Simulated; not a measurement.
## W (Im-3m, 1 atom in the cell): heat capacity C_V against temperature, fitted and tested on a withheld row

System: W (Im-3m, 1 atom in the cell), 1 W in the cell. Cell as run: a = 2.732, b = 2.732, c = 2.732 Å, angles 109.5, 109.5, 109.5°, 1 atoms. From the study “Lattice dynamics of W (Im-3m, 1 atom in the cell)”.

Method: DFT PBEsol, scalar-relativistic, plane waves, PAW. Settings shared by all rows: cutoff 420 eV, 24×24×24 k-mesh, 4×4×4 q-mesh, Methfessel-Paxton occupations, smearing width 0.2 eV. The program's warnings: eigensolver not converged. Spin-orbit coupling is left out, which can matter for the heavy elements here. A phonon run warned that its eigensolver left some bands unconverged in a pass. These are harmonic frequencies at zero temperature: anharmonic shifts, linewidths and thermal expansion are left out.

Harmonic thermodynamic functions per atom, from the density of states. Interpolated from a 4×4×4 q mesh.

The table, with one value held back:

```
temperature (K)  heat capacity C_V (J/mol-atom/K)
              0                              0.00
             50                              5.96
            100                             16.15
            200                             22.22
            300                                 ?
            400                             24.22
            500                             24.48
            600                             24.62
            700                             24.70
            800                             24.76
            900                             24.80
           1000                             24.82
```

Choose a law, fit it, and give the withheld heat capacity C_V (temperature = 300 K).

**Law.** At high temperature the harmonic heat capacity approaches 3R as C_V = 3R (1 − Θ²/20T² + b/T⁴), a parabola in 1/T², with Θ the second-moment Debye temperature. Only rows above 0.85 × 3R are used. In symbols, C_V = c0 + c1 w + c2 w², w = 10⁴/T², with heat capacity C_V in J/mol-atom/K.

**Fit.** Least squares on 8 rows gives c0 = 24.9407, c1 = -11.7081 and c2 = 3.2999.

```
temperature (K)         w  computed     fit  computed − fit
            200      0.25     22.22  22.220           0.000
            400    0.0625     24.22  24.222          -0.002
            500      0.04     24.48  24.478           0.002
            600  0.027778     24.62  24.618           0.002
            700  0.020408     24.70  24.703          -0.003
            800  0.015625     24.76  24.759           0.001
            900  0.012346     24.80  24.797           0.003
           1000      0.01     24.82  24.824          -0.004
```

The intercept, 24.94, stands against 3R = 24.94 J/(mol K). From the linear term, Θ = √(−20 × 10⁴ c1 / c0) = 306 K.

**Prediction.** At temperature = 300 K, w = 0.11111, so the law predicts 23.681 J/mol-atom/K. The computed value is 23.68 J/mol-atom/K, within one unit of its last digit of the prediction. The row lies between fitted rows, so this is an interpolation. The miss is of the size of the rounding of the printed values.

Measured cost: 2.9 min on 4 threads of AMD EPYC 9R14 (Zen 4), shared host (DFPT phonons, PBEsol, W, 1 atom, k-mesh 24×24×24, cutoff 420 eV, q-mesh 4×4×4).

[Logs are printed without paths, hosts, clocks, repeated set-up lines and the standing remarks that a program may print on its own settings, such as how far it seeks lower states.]

[Hosts, paths, dates, database ids (printed as entryN), source tags and the programs' standing remarks are cut or masked in the printed files.]
